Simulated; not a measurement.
# CdNi3N (Pm-3m): from the cell to its phonons, part 2 of 2

Wanted: vibrations and spectra of CdNi3N (Pm-3m); the cell is already relaxed. After the zone centre comes a 2×2×2 q mesh on a 12×12×12 k mesh.

DFT PBEsol, scalar-relativistic, plane waves, PAW; PAW set soft_1.

So far. Step 2 (Zone-centre response): Before it was imposed, the acoustic sum rule was missed by 1.2e-5 eV/Å². Small misses are needed for a sound result but don't prove that mesh and cutoff are converged. The lowest optical mode is real, 152 cm⁻¹.

## Step 3: The dispersion

Stability and thermal properties need the whole zone. Linear response on a 2×2×2 q mesh gives force constants as far as a supercell of that size would.

The input, input.yaml:

```yaml
crystal:
  lattice:
    - [3.7969817204, 0.0, 0.0]
    - [0.0, 3.7969817204, 0.0]
    - [0.0, 0.0, 3.7969817204]
  atoms:
    - { symbol: Cd, position: [0.0, 0.0, 0.0] }
    - { symbol: Ni, position: [0.0, 0.5, 0.5] }
    - { symbol: Ni, position: [0.5, 0.0, 0.5] }
    - { symbol: Ni, position: [0.5, 0.5, 0.0] }
    - { symbol: "N", position: [0.5, 0.5, 0.5] }
kpoints:
  mp_grid: { grid: [12, 12, 12] }
hamiltonian:
  xc: pbesol
  pseudopotentials: { kind: paw, paw: { folder: soft_1 }, xc_functional: pbe }
scf:
  occupations: { method: methfessel_paxton, width: 0.2 }
output:
  eigenvalues: true
phonons:
  method: dfpt
  qmesh: [2, 2, 2]
  temperatures: { t_max: 1000, t_step: 50 }
  qpath:
    path:
      - [[0.0, 0.0, 0.0], [0.0, 0.5, 0.0], [0.5, 0.5, 0.0], [0.0, 0.0, 0.0], [0.5, 0.5, 0.5], [0.0, 0.5, 0.0]]
      - [[0.5, 0.5, 0.5], [0.5, 0.5, 0.0]]
    npoints: 10
```

Command:

```console
dft run input.yaml --threads 4 --pin off --max-ram 10240MiB --backend cpu --events-out ev --progress --plain --runs-dir out
```

Numbers of over 12 decimals in the logs are rounded to 6 here.

Log:

```text
[...]
Crystal: 5 atoms, lattice volume = 54.741 Å³
Basis set: ecut = 420 eV, 1045 PW (Γ), exchange–correlation on 54×54×54 points (8 copies of the dense FFT grid, shifted against one another)
Bands: 48, of which v1, the nominal top of the filled ones, is band 40 counted from 1 (39 counted from 0)
Symmetry: 48 space group operations
k-points: 84 of 1728
[...]
SCF iter   1: F=—  HF=-25979.378728 eV  |F-HF|=—  |Δ(HF+E_count)|=         —  Δρ=1.12e-1  dr2=5.22e0  ethr=3.10e-3  ⟨swp⟩=5.7  Hψ=12681  notcnv=0
[...]
SCF iter  14: F=-25978.281553 eV  HF=-25978.281553 eV  |F-HF|=0.00e0  |Δ(HF+E_count)|=  3.64e-12  S|Δr|=    0.00e0  Δρ=3.58e-8  dr2=5.34e-13  ethr=1.00e-12  ⟨swp⟩=10.6  Hψ=20620  notcnv=0
SCF 1 converged in 14 iterations: F = -25978.281553 eV  dr2 = 5.34e-13
[...]
phonons: the bands overlap, so this run is a metal and interpolates without the dipole-dipole term. If the crystal is really an insulator or semiconductor, its LO-TO splitting is missing
NSCF: frozen V_eff on 84 k-points
WARN: eigensolver did not converge (k=62): 1 band(s) unlocked after 20 sweeps at ethr=1.66e-12 eV (storage-precision floor; scheduled 1.00e-12 eV) (lowest unlocked band 47, counted from 0; max residual 6.32e-5 eV among the unlocked bands, 6.32e-5 eV over every band; other slots of this pass that fall short are told together in one closing line; warning suppressed until the next SCF loop or pass starts)
WARN: eigensolver did not converge in 2 slots of this pass, the one above among them; of largest residual over every band (k=62): 1 band(s) unlocked (lowest unlocked band 47, counted from 0; max residual 6.32e-5 eV among the unlocked bands, 6.32e-5 eV over every band); of lowest unlocked band (k=62): band 47
[...]
DFPT response loops at q = (0, 0, 0) (fractional): preconditioner auto → Kerker (q_TF=auto, 2.900 Å⁻¹) (partly filled bands, converged f_vac=0.000); β = 1.00, the filter's whole step (`scf.mixing.beta` (0.50) is not read by the response loops under this deck's `scf.mixing.preconditioner`; to damp them name `kerker` or `kerker_dos`, under which they read `scf.mixing.beta`, and type it under 1.00, their step now; both keys bind the ground state too); Broyden in place of MSR1
[...]
SCF converged after 14 iterations
[...]
Free energy (F): -25978.281553 eV
[...]
Internal energy: -25978.291771 eV  (E = F + TS)
E sigma→0 (E₀):  -25978.284107 eV
Entropy (-TS):   0.010218 eV (2.044 meV/atom)
Fermi energy:    18.008098 eV
[...]
--- Band table (eV; the first three rows and the last of 84) ---
  k-point 0: bands = [... 36 lower, 17.3796, 17.3796, 17.3796, 17.6045, 19.4638, 21.8793, 21.8793, 21.8793, ... 4 higher]
  k-point 1: bands = [... 36 lower, 17.3797, 17.3830, 17.3830, 17.5792, 19.5134, 21.4854, 21.9750, 21.9750, ... 4 higher]
  k-point 2: bands = [... 36 lower, 17.3798, 17.3939, 17.3939, 17.5047, 19.6523, 20.8327, 22.2343, 22.2343, ... 4 higher]
  k-point 83: bands = [... 36 lower, 17.0977, 17.4091, 17.4091, 17.4091, 19.1065, 19.1065, 19.1065, 21.2502, ... 4 higher]
--- Phonons (Γ-DFPT): 4 representative perturbations + reference (Σ response iterations 16) ---
  ASR residual: 1.199e-5 → 0.000e0 eV/Å²; symmetrization residual: 4.734e-6 eV/Å²
  ASR residual per site (eV/Å²): 4.58e-6 1.19e-5 1.19e-5 1.19e-5 1.20e-5
[...]
--- Phonons (arbitrary-q DFPT): 4 irreducible q on the 2×2×2 mesh ---
  q = [0.0000, 0.0000, 0.0000] (star 1, of the zone-centre solve; hermiticity 6.76e-7, symmetrization 2.82e-12): -0.00 -0.00 0.00 151.95 151.95 151.95 178.99 178.99 178.99 230.50 230.50 230.50 524.54 524.54 524.54
  q = [0.0000, 0.0000, -0.5000] (star 3, 9 solved perturbations in 2646 linear systems a pass and spin channel, the states on 343 of 1728 k-point pairs; hermiticity 1.85e-7, symmetrization 2.45e-12): 100.42 100.42 119.96 119.96 140.35 148.55 178.19 189.74 189.74 198.23 198.23 259.96 526.06 526.06 591.17
[...]
sum rule: each row above includes the acoustic sum rule's correction from the zone centre's row sums; it moved no ω² by more than (0.48 cm⁻¹)²
  mesh force constants: q→R imaginary residual 8.74e-18; ASR residual 1.199e-5 → 0.000e0 eV/Å²; symmetrization residual 1.776e-14 eV/Å²
  interpolated dispersion: 62 rows × 15 modes
  density of states and harmonic sums: on the 16×16×16 q-mesh, interpolated from the force constants of a 2×2×2 supercell (no non-analytic term)
  largest difference from the sums on the solved wave vectors: F 1.47e-1 eV, S 2.04e-4 and C_V 5.67e-5 eV/K
  zero-point energy: 0.223533 eV/cell   skipped modes (ω ≤ 0): 32, of them read as no rigid motion or as one in doubt: 29 (9.155e-2 modes/cell left out, lowest -58.09 cm⁻¹)   left out of the sums: 6.15e-3 of the cell's modes: C_V's classical limit lies that fraction below 3 k_B per atom; for a crystal, a wire or a layer, F and S can be off by more, and a phonons.interpolated_qmesh denser along its periods is the remedy for the sampling
```

The job ended after 9.8 min (4 threads of Arm Neoverse V2, shared host; peak memory 2.4 GiB; 38 min of CPU time).

Numbers from this step:

- sum-rule residual before enforcement: 1.20e-5 eV/Å²
- lowest frequency on the path: -58.09 cm⁻¹
- highest frequency on the path or at a solved wavevector: 591.2 cm⁻¹
- lowest mode on the q mesh (acoustic modes at Γ apart): -58.09 cm⁻¹

Frequencies (cm⁻¹) solved at each irreducible wavevector; negative means imaginary. Frequencies by wavevector, by row:

```
q in reciprocal lattice units  star  mode 1  mode 2  mode 3  mode 4  mode 13  mode 14  mode 15
                        0 0 0     1       0       0       0   151.9    524.5    524.5    524.5
                     0 0 -0.5     3   100.4   100.4     120     120    526.1    526.1    591.2
                  0 -0.5 -0.5     3    88.5    88.5   127.8   127.8    522.3    580.9    580.9
               -0.5 -0.5 -0.5     1   -58.1   -58.1   -58.1     158    588.5    588.5    588.5
```

Interpolated from a 2×2×2 q mesh, rough between the solved points. The phonon branches at the labelled points (cm⁻¹):

```
    point  branch 1  branch 2  branch 3  branch 4  branch 12  branch 13  branch 14  branch 15
        Γ         0         0         0       152        230        524        524        524
  halfway        57        57       106       146        238        525        525        556
        X       100       100       120       120        260        526        526        591
  halfway        96       108       112       123        275        524        552        586
        M        88        88       128       128        298        522        581        581
  halfway        75        80       123       150        249        525        554        555
        Γ         0         0         0       152        230        524        524        524
  halfway        75        75       141       153        263        553        553        555
        R       -58       -58       -58       158        333        588        588        588
  halfway        64        74       114       147        290        552        554        585
        X       100       100       120       120        260        526        526        591
jump to R       -58       -58       -58       158        333        588        588        588
  halfway        27        27        85       150        313        554        585        585
        M        88        88       128       128        298        522        581        581
```

The phonon density of states has structure finer than the step of the table below, so its rows give means over 20 cm⁻¹, whole bins alone (the curve runs from -57.5 to 592 cm⁻¹). Peaks (cm⁻¹: height): 87.5: 0.0568, 122.5: 0.0525, 152.5: 0.174, 192.5: 0.151, 212.5: 0.0875, 527.5: 0.0948, 582.5: 0.0756.

Tetrahedra on a 16×16×16 mesh, mean over bins of 5 cm-1. Interpolated from a 2×2×2 q mesh, rough between the solved points. Phonon density of states against wavenumber; means over each step:

| wavenumber (cm⁻¹) | phonon density of states (1/cm⁻¹/cell) |
| --- | --- |
| -40 | 0.00194 |
| -20 | 0.00144 |
| 0 | 0.00151 |
| 20 | 0.00276 |
| 40 | 0.00787 |
| 60 | 0.0202 |
| 80 | 0.0492 |
| 100 | 0.0263 |
| 120 | 0.0377 |
| 140 | 0.0717 |
| 160 | 0.0944 |
| 180 | 0.113 |
| 200 | 0.0714 |
| 220 | 0.0511 |
| 240 | 0.00946 |
| 260 | 0.0142 |
| 280 | 0.0134 |
| 300 | 0.00936 |
| 320 | 0.00301 |
| 340 | 1.8e-4 |
| 360 | 0 |
| 380 | 0 |
| 400 | 0 |
| 420 | 0 |
| 440 | 0 |
| 460 | 0 |
| 480 | 0 |
| 500 | 0 |
| 520 | 0.0260 |
| 540 | 0.0429 |
| 560 | 0.0330 |
| 580 | 0.0462 |

The partial phonon density of states has structure finer than the step of the table below, so its rows give means over 25 cm⁻¹, whole bins alone (the curve runs from -65.8 to 618 cm⁻¹). Peaks (cm⁻¹: height): Cd 84.8: 0.0266, 123.5: 0.0232, 188.0: 0.0463; N 527.8: 0.0513, 579.4: 0.0526; Ni 80.5: 0.0254, 149.3: 0.122, 183.7: 0.0898, 213.8: 0.0649.

Phonopy on the run's constants, 15x15x15 mesh, Gaussian sigma 4.9 cm-1. Interpolated from a 2×2×2 q mesh, rough between the solved points. Table of partial phonon density of states by wavenumber; means over each step; values in 1/cm⁻¹/cell:

```
wavenumber (cm⁻¹)       Cd        N       Ni
              -50   6.6e-4        0   9.4e-4
              -25   8.2e-4        0  0.00112
                0   2.7e-4   1.4e-6   3.6e-4
               25  0.00174   4.9e-5  0.00235
               50  0.00583   1.9e-4  0.00720
               75   0.0200   3.9e-4   0.0203
              100   0.0156   2.3e-4   0.0140
              125   0.0171   6.6e-4   0.0211
              150   0.0118  0.00161   0.0884
              175   0.0224  0.00157   0.0714
              200   0.0205  0.00191   0.0563
              225  0.00302  0.00114   0.0326
              250   1.5e-4   4.9e-4   0.0104
              275   2.7e-5   4.5e-4   0.0135
              300   4.1e-6   2.1e-4  0.00899
              325        0   3.1e-5  0.00217
              350        0        0   3.0e-5
              375        0        0        0
              400        0        0        0
              425        0        0        0
              450        0        0        0
              475        0        0        0
              500        0   1.7e-4   2.9e-5
              525   6.5e-6   0.0315  0.00518
              550   1.6e-5   0.0316  0.00284
              575   3.0e-5   0.0417   7.8e-4
              600   4.0e-6  0.00618   2.0e-5
```

Symmetry leaves 4 wavevectors to solve. The lowest mode among them, the acoustic zeros apart, lies at q = (-0.5, -0.5, -0.5) and is imaginary, 58.1i cm⁻¹, so the energy falls along it.

## Step 4: Isotope substitution, element Cd, natural mass 112.414 amu

An isotope changes the mass and not the force constants, so no new electronic calculation is needed; the shifts show which modes move this element.

The same force constants with the mass of Cd changed from 112.414 to 115.905 u (phonopy, no LO-TO term). Both lists are sorted by frequency; levels can cross, so a row need not hold one and the same mode. Modes under 3 cm⁻¹ are left out. Isotope shifts, by row, the first 40 of 57 rows:

```
          q  rank  natural mass (cm⁻¹)  changed mass (cm⁻¹)
      0 0 0     4                151.9                150.9
      0 0 0     5                151.9                150.9
      0 0 0     6                151.9                150.9
      0 0 0     7                  179                  179
      0 0 0     8                  179                  179
      0 0 0     9                  179                  179
      0 0 0    10                230.5                229.9
      0 0 0    11                230.5                229.9
      0 0 0    12                230.5                229.9
      0 0 0    13                524.5                524.5
      0 0 0    14                524.5                524.5
      0 0 0    15                524.5                524.5
   0 0 -0.5     1                100.4                99.46
   0 0 -0.5     2                100.4                99.46
   0 0 -0.5     3                  120                  120
   0 0 -0.5     4                  120                  120
   0 0 -0.5     5                140.3                140.3
   0 0 -0.5     6                148.6                146.3
   0 0 -0.5     7                178.2                178.2
   0 0 -0.5     8                189.7                188.7
   0 0 -0.5     9                189.7                188.7
   0 0 -0.5    10                198.2                198.2
   0 0 -0.5    11                198.2                198.2
   0 0 -0.5    12                  260                259.9
   0 0 -0.5    13                526.1                526.1
   0 0 -0.5    14                526.1                526.1
   0 0 -0.5    15                591.2                591.2
0 -0.5 -0.5     1                88.47                87.75
0 -0.5 -0.5     2                88.47                87.75
0 -0.5 -0.5     3                127.8                127.8
0 -0.5 -0.5     4                127.8                127.8
0 -0.5 -0.5     5                142.3                140.2
0 -0.5 -0.5     6                  149                  149
0 -0.5 -0.5     7                156.4                156.4
0 -0.5 -0.5     8                177.5                177.5
0 -0.5 -0.5     9                189.5                188.1
0 -0.5 -0.5    10                189.5                188.1
0 -0.5 -0.5    11                217.1                217.1
0 -0.5 -0.5    12                298.4                298.4
0 -0.5 -0.5    13                522.3                522.3
```

A mode of this element alone would shift by -1.52 %. The highest zone-centre frequency without the field goes from 524.5 to 524.5 cm⁻¹ (-0.0 %). The product of the frequency ratios over all optical modes at Γ is 0.972; the product rule, (m/m′)^(3k/2) (M′/M)^(3/2) with k = 1 such atoms and M the mass of the cell, gives 0.972.

## Step 5: Another isotope, element N, natural mass 14.007 amu

The same for N, from 14.01 to 15.00 u.

The same force constants with the mass of N changed from 14.007 to 15.000 u (phonopy, no LO-TO term). Both lists are sorted by frequency; levels can cross, so a row need not hold one and the same mode. Modes under 3 cm⁻¹ are left out. Isotope shifts, by row, the first 40 of 57 rows:

```
          q  rank  natural mass (cm⁻¹)  changed mass (cm⁻¹)
      0 0 0     4                151.9                151.5
      0 0 0     5                151.9                151.5
      0 0 0     6                151.9                151.5
      0 0 0     7                  179                  179
      0 0 0     8                  179                  179
      0 0 0     9                  179                  179
      0 0 0    10                230.5                230.2
      0 0 0    11                230.5                230.2
      0 0 0    12                230.5                230.2
      0 0 0    13                524.5                509.8
      0 0 0    14                524.5                509.8
      0 0 0    15                524.5                509.8
   0 0 -0.5     1                100.4                100.4
   0 0 -0.5     2                100.4                100.4
   0 0 -0.5     3                  120                119.5
   0 0 -0.5     4                  120                119.5
   0 0 -0.5     5                140.3                140.3
   0 0 -0.5     6                148.6                148.6
   0 0 -0.5     7                178.2                178.2
   0 0 -0.5     8                189.7                189.7
   0 0 -0.5     9                189.7                189.7
   0 0 -0.5    10                198.2                197.8
   0 0 -0.5    11                198.2                197.8
   0 0 -0.5    12                  260                  260
   0 0 -0.5    13                526.1                511.2
   0 0 -0.5    14                526.1                511.2
   0 0 -0.5    15                591.2                571.3
0 -0.5 -0.5     1                88.47                88.47
0 -0.5 -0.5     2                88.47                88.47
0 -0.5 -0.5     3                127.8                127.8
0 -0.5 -0.5     4                127.8                127.8
0 -0.5 -0.5     5                142.3                142.3
0 -0.5 -0.5     6                  149                  149
0 -0.5 -0.5     7                156.4                155.6
0 -0.5 -0.5     8                177.5                177.5
0 -0.5 -0.5     9                189.5                189.5
0 -0.5 -0.5    10                189.5                189.5
0 -0.5 -0.5    11                217.1                217.1
0 -0.5 -0.5    12                298.4                298.4
0 -0.5 -0.5    13                522.3                507.5
```

A mode of this element alone would shift by -3.37 %. The highest zone-centre frequency without the field goes from 524.5 to 509.8 cm⁻¹ (-2.8 %). The product of the frequency ratios over all optical modes at Γ is 0.907; the product rule, (m/m′)^(3k/2) (M′/M)^(3/2) with k = 1 such atoms and M the mass of the cell, gives 0.907.

## Step 6: Isotope substitution, element Ni, natural mass 58.6934 amu

The same for Ni, from 58.69 to 63.93 u.

A mode of this element alone would shift by -4.18 %. The highest zone-centre frequency without the field goes from 524.5 to 521.1 cm⁻¹ (-0.7 %). The product of the frequency ratios over all optical modes at Γ is 0.734; the product rule, (m/m′)^(3k/2) (M′/M)^(3/2) with k = 3 such atoms and M the mass of the cell, gives 0.735.

## Step 7: Summary of results

```json
{"space group (within 0.01 Å)": "Pm-3m", "volume per atom": "10.9 Å³", "electronic character": "no gap on this mesh", "highest optical mode at the zone centre (no LO-TO term)": "525 cm⁻¹", "lowest optical zone-centre mode": "152 cm⁻¹", "lowest mode on the q mesh (acoustic modes at Γ apart)": "-58.1 cm⁻¹", "highest frequency on the path or at a solved wavevector": "591 cm⁻¹", "imaginary modes on the 2×2×2 q mesh": "yes"}
```

What this shows: Modes are clearly imaginary (beyond 10i cm⁻¹) at 1 of the 4 irreducible wavevectors, most at q = (-0.5, -0.5, -0.5) (58.1i cm⁻¹), so this structure is not a minimum of the energy. The optical modes at Γ span 152 to 525 cm⁻¹. The highest mode in this list at Γ, 524.5 cm⁻¹, is mostly motion of N (84 % of the kinetic energy). The q mesh stands for a supercell only 7.6 Å across, so branches between the solved wavevectors are rough. With no gap, or one that is small against the smearing, the frequencies hang on the k mesh and the smearing, most of all near Kohn anomalies. The phonon runs are without spin polarisation, although the cell has an odd electron count. The PAW files were made for PBE and serve the other functionals too. A phonon run warned that its eigensolver left some bands unconverged in a pass. These are harmonic frequencies at zero temperature: anharmonic shifts, linewidths and thermal expansion are left out.

[Logs are printed without paths, hosts, clocks, repeated set-up lines and the standing remarks that a program may print on its own settings, such as how far it seeks lower states.]

[Hosts, paths, dates, database ids (printed as entryN), source tags and the programs' standing remarks are cut or masked in the printed files.]
